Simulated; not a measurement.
# 2H-MoSe2 monolayer in a perpendicular field, part 4 of 4

What dipole does a perpendicular field induce in the 2H-MoSe2 monolayer, and does the gap follow? A positive field points along +c.

Plane-wave DFT, r2SCAN-D4, built-in PAW (the session's first sound run).

So far. Step 13 (Same geometry, cutoff 420 eV, functional LDA (run 2)): The dipole is -0.0291 e·Å. Step 14 (Response at this level): The induced dipole is that of a conductor 5.55 Å thick.

**15. Same geometry, cutoff 420 eV, functional PBE**

This step: plane-wave DFT, PBE, built-in PAW.

The geometry is kept and the functional is PBE; other changes against the main runs: SCF threshold 1.0e-10 → 1.0e-09 eV, cutoff 500 → 420, k-mesh 18×18×1 → 6×6×1 and no dispersion term, which doesn't act on the electrons.

File input.yaml:

```yaml
crystal:
  lattice:
    - [3.307309034, 0.0, 0.0]
    - [-1.653654517, 2.8642136416, 0.0]
    - [0.0, 0.0, 21.3112499804]
  atoms:
    - { symbol: Se, position: [0.3333333333, 0.6666666667, 0.4223121595] }
    - { symbol: Mo, position: [0.0, 0.0, 0.5] }
    - { symbol: Se, position: [0.3333333333, 0.6666666667, 0.5776878405] }
kpoints:
  mp_grid: { grid: [6, 6, 1] }
hamiltonian:
  xc: pbe
scf:
  occupations: { method: fermi_dirac, width: 0.05 }
  convergence: { dr2_threshold: 1.0e-09 }
efield:
  axis: 3
  dipole_correction: true
  ramp_position: 0.97
  ramp_width: 0.06
  amplitude: 0.1
output:
  write_potential: true
  write_density: true
  volumetric_format: npy
```

Started as:

```bash
$ dft run input.yaml --threads 4 --pin off --max-ram 6144MiB --backend cpu --events-out ev --progress --plain --runs-dir out
```

Numbers of over 12 decimals in the logs are rounded to 6 here.

What it wrote:

```text
[...]
Crystal: 3 atoms, lattice volume = 201.878 Å³
Basis set: ecut = 420 eV, 4007 PW (Γ)
Bands: 28, of which v1, the nominal top of the filled ones, is band 23 counted from 1 (22 counted from 0)
Symmetry: 6 space group operations
k-points: 7 of 36 (time reversal used)
[...]
k-point 0: bands = [... 19 lower, -1.9301, -1.3030, -1.3030, -0.3555, 2.7593, 2.7593, 3.0205, 3.0205, ... 1 higher]
  k-point 1: bands = [... 19 lower, -1.9410, -1.8285, -1.1230, -0.5555, 1.9931, 2.2287, 2.5294, 3.2387, ... 1 higher]
  k-point 2: bands = [... 19 lower, -2.6039, -1.7497, -1.1743, -1.1081, 1.8549, 1.8998, 2.9169, 3.8069, ... 1 higher]
  k-point 6: bands = [... 19 lower, -3.5344, -3.0472, -2.2183, -0.1230, 1.3396, 2.5199, 2.9957, 4.3068, ... 1 higher]
[key lines of the parts left out:]
SCF converged after 12 iterations
Free energy (F): -15896.220598 eV
Fermi energy:    0.607346 eV
Dipole field:    D = 0.026046 V/Å  (p = 0.029059 e·Å, saw-weighted, corrected)
```

The job ended after 2.5 s (4 threads of AMD EPYC 7R43, shared host; peak memory 0.49 GiB; 8.6 s of CPU time).

The dipole is 0.0291 e·Å.

**16. Same geometry, cutoff 420 eV, functional PBE (run 2)**

The same run in the opposite field.

Changes to input.yaml since step 15:

```diff
@@ -21,3 +21,3 @@
   ramp_width: 0.06
-  amplitude: 0.1
+  amplitude: -0.1
 output:
```

What it wrote:

```text
[...]
Crystal: 3 atoms, lattice volume = 201.878 Å³
Basis set: ecut = 420 eV, 4007 PW (Γ)
Bands: 28, of which v1, the nominal top of the filled ones, is band 23 counted from 1 (22 counted from 0)
Symmetry: 6 space group operations
k-points: 7 of 36 (time reversal used)
[...]
k-point 0: bands = [... 19 lower, -1.9301, -1.3030, -1.3030, -0.3555, 2.7593, 2.7593, 3.0205, 3.0205, ... 1 higher]
  k-point 1: bands = [... 19 lower, -1.9410, -1.8285, -1.1230, -0.5555, 1.9931, 2.2287, 2.5294, 3.2387, ... 1 higher]
  k-point 2: bands = [... 19 lower, -2.6039, -1.7497, -1.1743, -1.1081, 1.8549, 1.8998, 2.9169, 3.8069, ... 1 higher]
  k-point 6: bands = [... 19 lower, -3.5344, -3.0472, -2.2183, -0.1230, 1.3396, 2.5199, 2.9957, 4.3068, ... 1 higher]
[key lines of the parts left out:]
SCF converged after 12 iterations
Free energy (F): -15896.220598 eV
Fermi energy:    0.607342 eV
Dipole field:    D = -0.026046 V/Å  (p = -0.029058 e·Å, saw-weighted, corrected)
```

Run time: 2.6 s. Hardware: 4 threads; peak memory 0.48 GiB; 8.7 s of CPU time.

The dipole is -0.0291 e·Å.

**17. Response at this level**

This step: plane-wave DFT, PBE, built-in PAW; response to a field along the normal, atoms held.

The induced dipole is that of a conductor 5.55 Å thick.

**18. Same geometry, cutoff 500 eV, functional r2SCAN**

This step: plane-wave DFT, r2SCAN, built-in PAW.

The geometry is kept and the functional is r2SCAN; other changes against the main runs: SCF threshold 1.0e-10 → 1.0e-09 eV, k-mesh 18×18×1 → 6×6×1 and no dispersion term, which doesn't act on the electrons.

Changes to input.yaml since step 16:

```diff
@@ -12,3 +12,3 @@
 hamiltonian:
-  xc: pbe
+  xc: r2scan
 scf:
@@ -21,3 +21,3 @@
   ramp_width: 0.06
-  amplitude: -0.1
+  amplitude: 0.1
 output:
```

What it wrote:

```text
[...]
Crystal: 3 atoms, lattice volume = 201.878 Å³
Basis set: ecut = 500 eV, 5057 PW (Γ), exchange–correlation on 100×100×640 points (64 copies of the dense FFT grid, shifted against one another)
Bands: 28, of which v1, the nominal top of the filled ones, is band 23 counted from 1 (22 counted from 0)
Symmetry: 6 space group operations
k-points: 7 of 36 (time reversal used)
[...]
k-point 0: bands = [... 19 lower, -2.2450, -1.6027, -1.6027, -0.5462, 2.6939, 2.6939, 2.9445, 2.9445, ... 1 higher]
  k-point 1: bands = [... 19 lower, -2.2665, -2.1494, -1.4168, -0.7634, 1.9520, 2.2356, 2.4423, 3.1920, ... 1 higher]
  k-point 2: bands = [... 19 lower, -2.9588, -2.0672, -1.4901, -1.3326, 1.7919, 1.8061, 2.9691, 3.7853, ... 1 higher]
  k-point 6: bands = [... 19 lower, -3.9152, -3.3953, -2.5737, -0.3277, 1.2278, 2.5086, 2.9621, 4.3720, ... 1 higher]
[key lines of the parts left out:]
SCF converged after 11 iterations
Free energy (F): -15926.049663 eV
Fermi energy:    0.449808 eV
Dipole field:    D = 0.025746 V/Å  (p = 0.028723 e·Å, saw-weighted, corrected)
```

It took 6.2 s on 4 threads; peak memory 0.83 GiB; 23 s of CPU time.

The dipole is 0.0287 e·Å.

**19. Same geometry, cutoff 500 eV, functional r2SCAN (run 2)**

The same run in the opposite field.

Changes to input.yaml since step 18:

```diff
@@ -21,3 +21,3 @@
   ramp_width: 0.06
-  amplitude: 0.1
+  amplitude: -0.1
 output:
```

What it wrote:

```text
[...]
Crystal: 3 atoms, lattice volume = 201.878 Å³
Basis set: ecut = 500 eV, 5057 PW (Γ), exchange–correlation on 100×100×640 points (64 copies of the dense FFT grid, shifted against one another)
Bands: 28, of which v1, the nominal top of the filled ones, is band 23 counted from 1 (22 counted from 0)
Symmetry: 6 space group operations
k-points: 7 of 36 (time reversal used)
[...]
k-point 0: bands = [... 19 lower, -2.2450, -1.6027, -1.6027, -0.5462, 2.6939, 2.6939, 2.9445, 2.9445, ... 1 higher]
  k-point 1: bands = [... 19 lower, -2.2665, -2.1494, -1.4168, -0.7634, 1.9520, 2.2356, 2.4423, 3.1920, ... 1 higher]
  k-point 2: bands = [... 19 lower, -2.9588, -2.0672, -1.4901, -1.3326, 1.7919, 1.8061, 2.9691, 3.7853, ... 1 higher]
  k-point 6: bands = [... 19 lower, -3.9152, -3.3953, -2.5737, -0.3277, 1.2278, 2.5086, 2.9621, 4.3720, ... 1 higher]
[key lines of the parts left out:]
SCF converged after 11 iterations
Free energy (F): -15926.049663 eV
Fermi energy:    0.449807 eV
Dipole field:    D = -0.025745 V/Å  (p = -0.028723 e·Å, saw-weighted, corrected)
```

Run time: 5.5 s. Hardware: 4 threads; peak memory 0.84 GiB.

The dipole is -0.0287 e·Å.

**20. Response at this level**

This step: plane-wave DFT, r2SCAN, built-in PAW; response to a field along the normal, atoms held.

The induced dipole is that of a conductor 5.49 Å thick.

**21. Same geometry, cutoff 420 eV, functional HSE06**

This step: plane-wave DFT, HSE06, built-in PAW.

The geometry is kept and the functional is HSE06; other changes against the main runs: SCF threshold 1.0e-10 → 1.0e-09 eV, cutoff 500 → 420, k-mesh 18×18×1 → 6×6×1 and no dispersion term, which doesn't act on the electrons.

Changes to input.yaml since step 19:

```diff
@@ -12,3 +12,3 @@
 hamiltonian:
-  xc: r2scan
+  xc: hse06
 scf:
@@ -21,3 +21,3 @@
   ramp_width: 0.06
-  amplitude: -0.1
+  amplitude: 0.1
 output:
```

What it wrote:

```text
[...]
Crystal: 3 atoms, lattice volume = 201.878 Å³
Basis set: ecut = 420 eV, 4007 PW (Γ)
Bands: 28, of which v1, the nominal top of the filled ones, is band 23 counted from 1 (22 counted from 0)
Symmetry: 6 space group operations
k-points: 7 of 36 (time reversal used)
[...]
k-point 0: bands = [... 19 lower, -2.6145, -1.8554, -1.8554, -0.8159, 3.0325, 3.0325]
  k-point 1: bands = [... 19 lower, -2.6564, -2.4522, -1.7255, -1.0556, 2.2013, 2.4937]
  k-point 2: bands = [... 19 lower, -3.3402, -2.4292, -1.7870, -1.6729, 2.0381, 2.0733]
  k-point 6: bands = [... 19 lower, -4.4291, -3.8484, -2.9695, -0.5122, 1.3934, 2.8061]
  guard bands above this table: 3 of the run's 28 bands. The solve was not asked for them (output.publish_guard_bands: true or output.eigenvalues: true publishes all)
[key lines of the parts left out:]
Free energy (F): -15901.163924 eV
Fermi energy:    0.440437 eV
Dipole field:    D = 0.025763 V/Å  (p = 0.028743 e·Å, saw-weighted, corrected)
```

Elapsed: 37 s, on 4 threads; peak memory 2.4 GiB.

A gap read on the k-mesh alone can miss the band edges.

The dipole is 0.0287 e·Å.

**22. Same geometry, cutoff 420 eV, functional HSE06 (run 2)**

The same run in the opposite field.

Changes to input.yaml since step 21:

```diff
@@ -21,3 +21,3 @@
   ramp_width: 0.06
-  amplitude: 0.1
+  amplitude: -0.1
 output:
```

What it wrote:

```text
[...]
Crystal: 3 atoms, lattice volume = 201.878 Å³
Basis set: ecut = 420 eV, 4007 PW (Γ)
Bands: 28, of which v1, the nominal top of the filled ones, is band 23 counted from 1 (22 counted from 0)
Symmetry: 6 space group operations
k-points: 7 of 36 (time reversal used)
[...]
--- Band table (eV; the first three rows and the last of 7) ---
  k-point 0: bands = [... 19 lower, -2.6145, -1.8554, -1.8554, -0.8159, 3.0325, 3.0325]
  k-point 1: bands = [... 19 lower, -2.6564, -2.4522, -1.7255, -1.0556, 2.2013, 2.4937]
  k-point 2: bands = [... 19 lower, -3.3402, -2.4292, -1.7870, -1.6729, 2.0381, 2.0733]
  k-point 6: bands = [... 19 lower, -4.4291, -3.8484, -2.9695, -0.5122, 1.3934, 2.8061]
[...]
[key lines of the parts left out:]
Free energy (F): -15901.163924 eV
Fermi energy:    0.440437 eV
Dipole field:    D = -0.025761 V/Å  (p = -0.028740 e·Å, saw-weighted, corrected)
```

Wall time 33 s (4 threads); peak memory 2.4 GiB.

The dipole is -0.0287 e·Å.

**23. The series together**

Times are for 4 threads of AMD EPYC 7R43, shared host. The runs compared:

```
no.  functional     field  dipole along the normal (e·Å)   time  memory (GiB)
  1         lda   0.1 V/Å                        0.02906  1.7 s          0.49
  2         lda  -0.1 V/Å                       -0.02906  2.5 s          0.48
  3         pbe   0.1 V/Å                        0.02906  2.5 s          0.49
  4         pbe  -0.1 V/Å                       -0.02906  2.6 s          0.48
  5      r2scan   0.1 V/Å                        0.02872  6.2 s          0.83
  6      r2scan  -0.1 V/Å                       -0.02872  5.5 s          0.84
  7       hse06   0.1 V/Å                        0.02874   37 s           2.4
  8       hse06  -0.1 V/Å                       -0.02874   33 s           2.4
```

**24. Response at this level**

This step: plane-wave DFT, HSE06, built-in PAW; response to a field along the normal, atoms held.

The induced dipole is that of a conductor 5.49 Å thick.

**25. The same run with other settings: efield.amplitude = 0.3**

This step: plane-wave DFT, r2SCAN-D4, built-in PAW.

A run with a changed input: it repeats the earlier run at 0.1 V/Å with efield.amplitude from 0.1 to 0.3.

input.yaml, the sections that differ from step 22:

```yaml
kpoints:
  mp_grid: { grid: [18, 18, 1] }
  band_path:
    path: [[0, 0, 0], [0.5, 0, 0], [0.33333333, 0.33333333, 0], [0, 0, 0]]
    npoints: 16
hamiltonian:
  xc: r2scan
  dispersion: d4
scf:
  occupations: { method: fermi_dirac, width: 0.05 }
  convergence: { dr2_threshold: 1.0e-10 }
efield:
  axis: 3
  dipole_correction: true
  ramp_position: 0.97
  ramp_width: 0.06
  amplitude: 0.3
# crystal, output: as in step 22
```

What it wrote:

```text
[...]
Crystal: 3 atoms, lattice volume = 201.878 Å³
Basis set: ecut = 500 eV, 5057 PW (Γ), exchange–correlation on 100×100×640 points (64 copies of the dense FFT grid, shifted against one another)
Bands: 28, of which v1, the nominal top of the filled ones, is band 23 counted from 1 (22 counted from 0)
Symmetry: 6 space group operations
k-points: 37 of 324 (time reversal used)
[...]
SCF iter   1: F=—  HF=-15926.476910 eV  |F-HF|=—  |Δ(HF+E_count)|=         —  Δρ=8.45e-3  dr2=1.01e0  dr2_τ=3.54e-2  ethr=1.77e-3  p=-0.000 e·Å  D=-4.73e-7 V/Å  ΔV_dip=0.00 eV  dr2_dipole=2.54e-1  V_vac-E_F(+/−)=7.30/1.55 eV  ⟨swp⟩=9.4  Hψ=5228  notcnv=0
[...]
SCF iter  12: F=-15926.393715 eV  HF=-15926.393715 eV  |F-HF|=4.18e-11  |Δ(HF+E_count)|=  1.75e-10  Δρ=1.26e-7  dr2=3.16e-11  dr2_τ=1.13e-12  ethr=1.00e-12  p=0.086 e·Å  D=7.73e-2 V/Å  ΔV_dip=-1.65 eV  dr2_dipole=1.94e-12  V_vac-E_F(+/−)=6.77/2.66 eV  ⟨swp⟩=4.6  Hψ=3500  notcnv=0
SCF 1 converged in 12 iterations: F = -15926.393715 eV  dr2 = 3.16e-11
[...]
SCF converged after 12 iterations
Free energy (F): -15926.393715 eV
[...]
Internal energy: -15926.393715 eV  (E = F + TS)
E sigma→0 (E₀):  -15926.393715 eV
Fermi energy:    0.450905 eV
Dipole field:    D = 0.077275 V/Å  (p = 0.086211 e·Å, saw-weighted, corrected)
Work function:   not extracted (applied field tilts the vacuum); planar V_es + V_field profile in the machine report
[...]
--- Band table (eV; the first three rows and the last of 37) ---
  k-point 0: bands = [... 19 lower, -2.2502, -1.6065, -1.6065, -0.5489, 2.6888, 2.6888, 2.9414, 2.9414, ... 1 higher]
  k-point 1: bands = [... 19 lower, -2.4242, -1.6809, -1.4990, -0.5633, 2.5668, 2.7478, 2.7581, 2.8743, ... 1 higher]
  k-point 2: bands = [... 19 lower, -2.4705, -1.8805, -1.3819, -0.6231, 2.3097, 2.3609, 2.6858, 2.9480, ... 1 higher]
  k-point 36: bands = [... 19 lower, -3.9204, -3.3987, -2.5768, -0.3324, 1.2244, 2.5045, 2.9571, 4.3682, ... 1 higher]
```

Elapsed: 26 s, on 4 threads; peak memory 1 GiB; 98 s of CPU time.

This step gave:

- dipole along the normal: 0.08621 e·Å

Electronic bands along the path, in eV, zero at the Fermi level of the run, which the smearing sets inside the gap:

```
  point  band 20  band 21  band 22  band 23  band 24  band 25  band 26  band 27
      Γ    -2.70    -2.06    -2.06    -1.00     2.24     2.24     2.49     2.49
halfway    -3.04    -2.34    -2.19    -1.57     1.24     1.61     2.02     3.08
      M    -3.74    -2.78    -1.57    -1.50     1.23     1.68     3.09     3.50
halfway    -3.92    -3.18    -2.78    -1.06     1.16     1.98     2.54     3.53
      K    -4.37    -3.85    -3.03    -0.78     0.77     2.05     2.51     3.92
halfway    -3.86    -2.63    -1.87    -1.54     1.03     1.57     1.78     3.34
      Γ    -2.70    -2.06    -2.06    -1.00     2.24     2.24     2.49     2.49
```

```
                               quantity  this run  earlier run  difference
          dipole along the normal (e·Å)   0.08621      0.02873       0.057
                gap along the path (eV)     1.557        1.557      3.3e-5
smallest direct gap along the path (eV)     1.557        1.557      3.3e-5
```

The applied field differs, and the slope found earlier predicts a dipole of 0.0862 e·Å; this run gives 0.0862 e·Å, in line with it.

**26. The same run with other settings**

Another changed input: it repeats the earlier run at 0.1 V/Å with efield.amplitude from 0.1 to -0.1 and efield.dipole_correction from true to false.

Changes to input.yaml since step 25:

```diff
@@ -22,6 +22,6 @@
   axis: 3
-  dipole_correction: true
+  dipole_correction: false
   ramp_position: 0.97
   ramp_width: 0.06
-  amplitude: 0.3
+  amplitude: -0.1
 output:
```

What it wrote:

```text
[...]
Crystal: 3 atoms, lattice volume = 201.878 Å³
Basis set: ecut = 500 eV, 5057 PW (Γ), exchange–correlation on 100×100×640 points (64 copies of the dense FFT grid, shifted against one another)
Bands: 28, of which v1, the nominal top of the filled ones, is band 23 counted from 1 (22 counted from 0)
Symmetry: 6 space group operations
k-points: 37 of 324 (time reversal used)
[...]
SCF iter   1: F=—  HF=-15926.376179 eV  |F-HF|=—  |Δ(HF+E_count)|=         —  Δρ=6.90e-3  dr2=2.89e-1  dr2_τ=3.35e-2  ethr=1.77e-3  p=0.000 e·Å  V_vac-E_F(+/−)=3.49/5.43 eV  ⟨swp⟩=9.4  Hψ=5176  notcnv=0
[...]
SCF iter  14: F=-15926.382720 eV  HF=-15926.382720 eV  |F-HF|=1.64e-11  |Δ(HF+E_count)|=  6.37e-11  Δρ=6.59e-8  dr2=1.46e-11  dr2_τ=8.64e-13  ethr=1.00e-12  p=-0.039 e·Å  V_vac-E_F(+/−)=3.81/5.68 eV  ⟨swp⟩=5.9  Hψ=2899  notcnv=0
SCF 1 converged in 14 iterations: F = -15926.382720 eV  dr2 = 1.46e-11
[...]
SCF converged after 14 iterations
Free energy (F): -15926.382720 eV
[...]
Internal energy: -15926.382720 eV  (E = F + TS)
E sigma→0 (E₀):  -15926.382720 eV
Fermi energy:    0.454137 eV
Dipole field:    D = -0.034678 V/Å  (p = -0.038689 e·Å, saw-weighted)
Work function:   not extracted (applied field tilts the vacuum); planar V_es + V_field profile in the machine report
[...]
--- Band table (eV; the first three rows and the last of 37) ---
  k-point 0: bands = [... 19 lower, -2.2459, -1.6033, -1.6033, -0.5464, 2.6930, 2.6930, 2.9434, 2.9434, ... 1 higher]
  k-point 1: bands = [... 19 lower, -2.4204, -1.6777, -1.4952, -0.5610, 2.5721, 2.7498, 2.7635, 2.8751, ... 1 higher]
  k-point 2: bands = [... 19 lower, -2.4671, -1.8774, -1.3775, -0.6211, 2.3275, 2.3510, 2.6899, 2.9502, ... 1 higher]
  k-point 36: bands = [... 19 lower, -3.9165, -3.3959, -2.5744, -0.3292, 1.2276, 2.5078, 2.9606, 4.3714, ... 1 higher]
```

The job ended after 26 s (4 threads; peak memory 1 GiB; 98 s of CPU time).

```
                               quantity  this run  earlier run  difference
          dipole along the normal (e·Å)  -0.03869      0.02873      -0.067
                gap along the path (eV)     1.557        1.557      3.0e-6
smallest direct gap along the path (eV)     1.557        1.557      3.0e-6
```

The applied field differs, and the slope found earlier predicts a dipole of -0.0288 e·Å; this run gives -0.0387 e·Å, 0.0099 e·Å less.

With the dipole correction off, the periodic images add a field of their own to the typed one.

These numbers are not those of the isolated slab.

**27. Outcome**

```yaml
gap_without_field: 1.56 eV
ionisation_energy_upper_face: 5.55 eV
electron_affinity_upper_face: 4.00 eV
equivalent_conductor_thickness_atoms_held: 5.49 Å
equivalent_conductor_thickness_atoms_relaxed: 5.49 Å
equivalent_conductor_thickness_lda: 5.55 Å
equivalent_conductor_thickness_pbe: 5.55 Å
equivalent_conductor_thickness_r2scan: 5.49 Å
equivalent_conductor_thickness_hse06: 5.49 Å
```

What this shows: The induced dipole equals that of a perfect conductor 5.49 Å thick, while the outer atoms lie 3.31 Å apart; an out-of-plane ε follows only once a thickness t is chosen, by 1 − 1/ε = 5.49 Å / t. The gap stays within 0.01 eV of 1.56 eV over the fields run, up to 0.5 V/Å in size. Across the functionals the thickness runs from 5.49 to 5.55 Å; those runs use a coarser k-mesh, so they are to be compared with each other. The measured quasiparticle gap below is for a layer on a substrate, whose screening lowers it, so a free-standing Kohn-Sham gap can come near it by a cancelling of errors. Semilocal functionals give gaps that are too small, and excitons are not included. Spin-orbit coupling is left out, which matters for the bands of elements this heavy.

Computed beside measured:

| quantity | measured | r2SCAN-D4 | HSE06, on the mesh |
| --- | --- | --- | --- |
| band gap (electronic (quasiparticle) gap, monolayer, monolayer on a substrate) (eV) | 2.22 | 1.56 (-0.66 eV) | 1.91 (-0.31 eV) |

Measured values from pmc:9359982 (2022).

How well it matches: The band gap is off by -0.66 eV at r2SCAN-D4: a clear miss. Of the levels listed, nearest comes HSE06, on the mesh (-0.31 eV). Local and semilocal functionals usually give gaps below the measured ones. Zero-point and thermal motion shift the measured gap.

[Logs are printed without paths, hosts, clocks, repeated set-up lines and the standing remarks that a program may print on its own settings, such as how far it seeks lower states.]

[Hosts, paths, dates, database ids (printed as entryN), source tags and the programs' standing remarks are cut or masked in the printed files.]

[Maps of the electrostatic potential energy from the program leave out the sawtooth potential of an applied field or a dipole correction, so their vacuum need not be flat; planar profiles and work functions include it.]
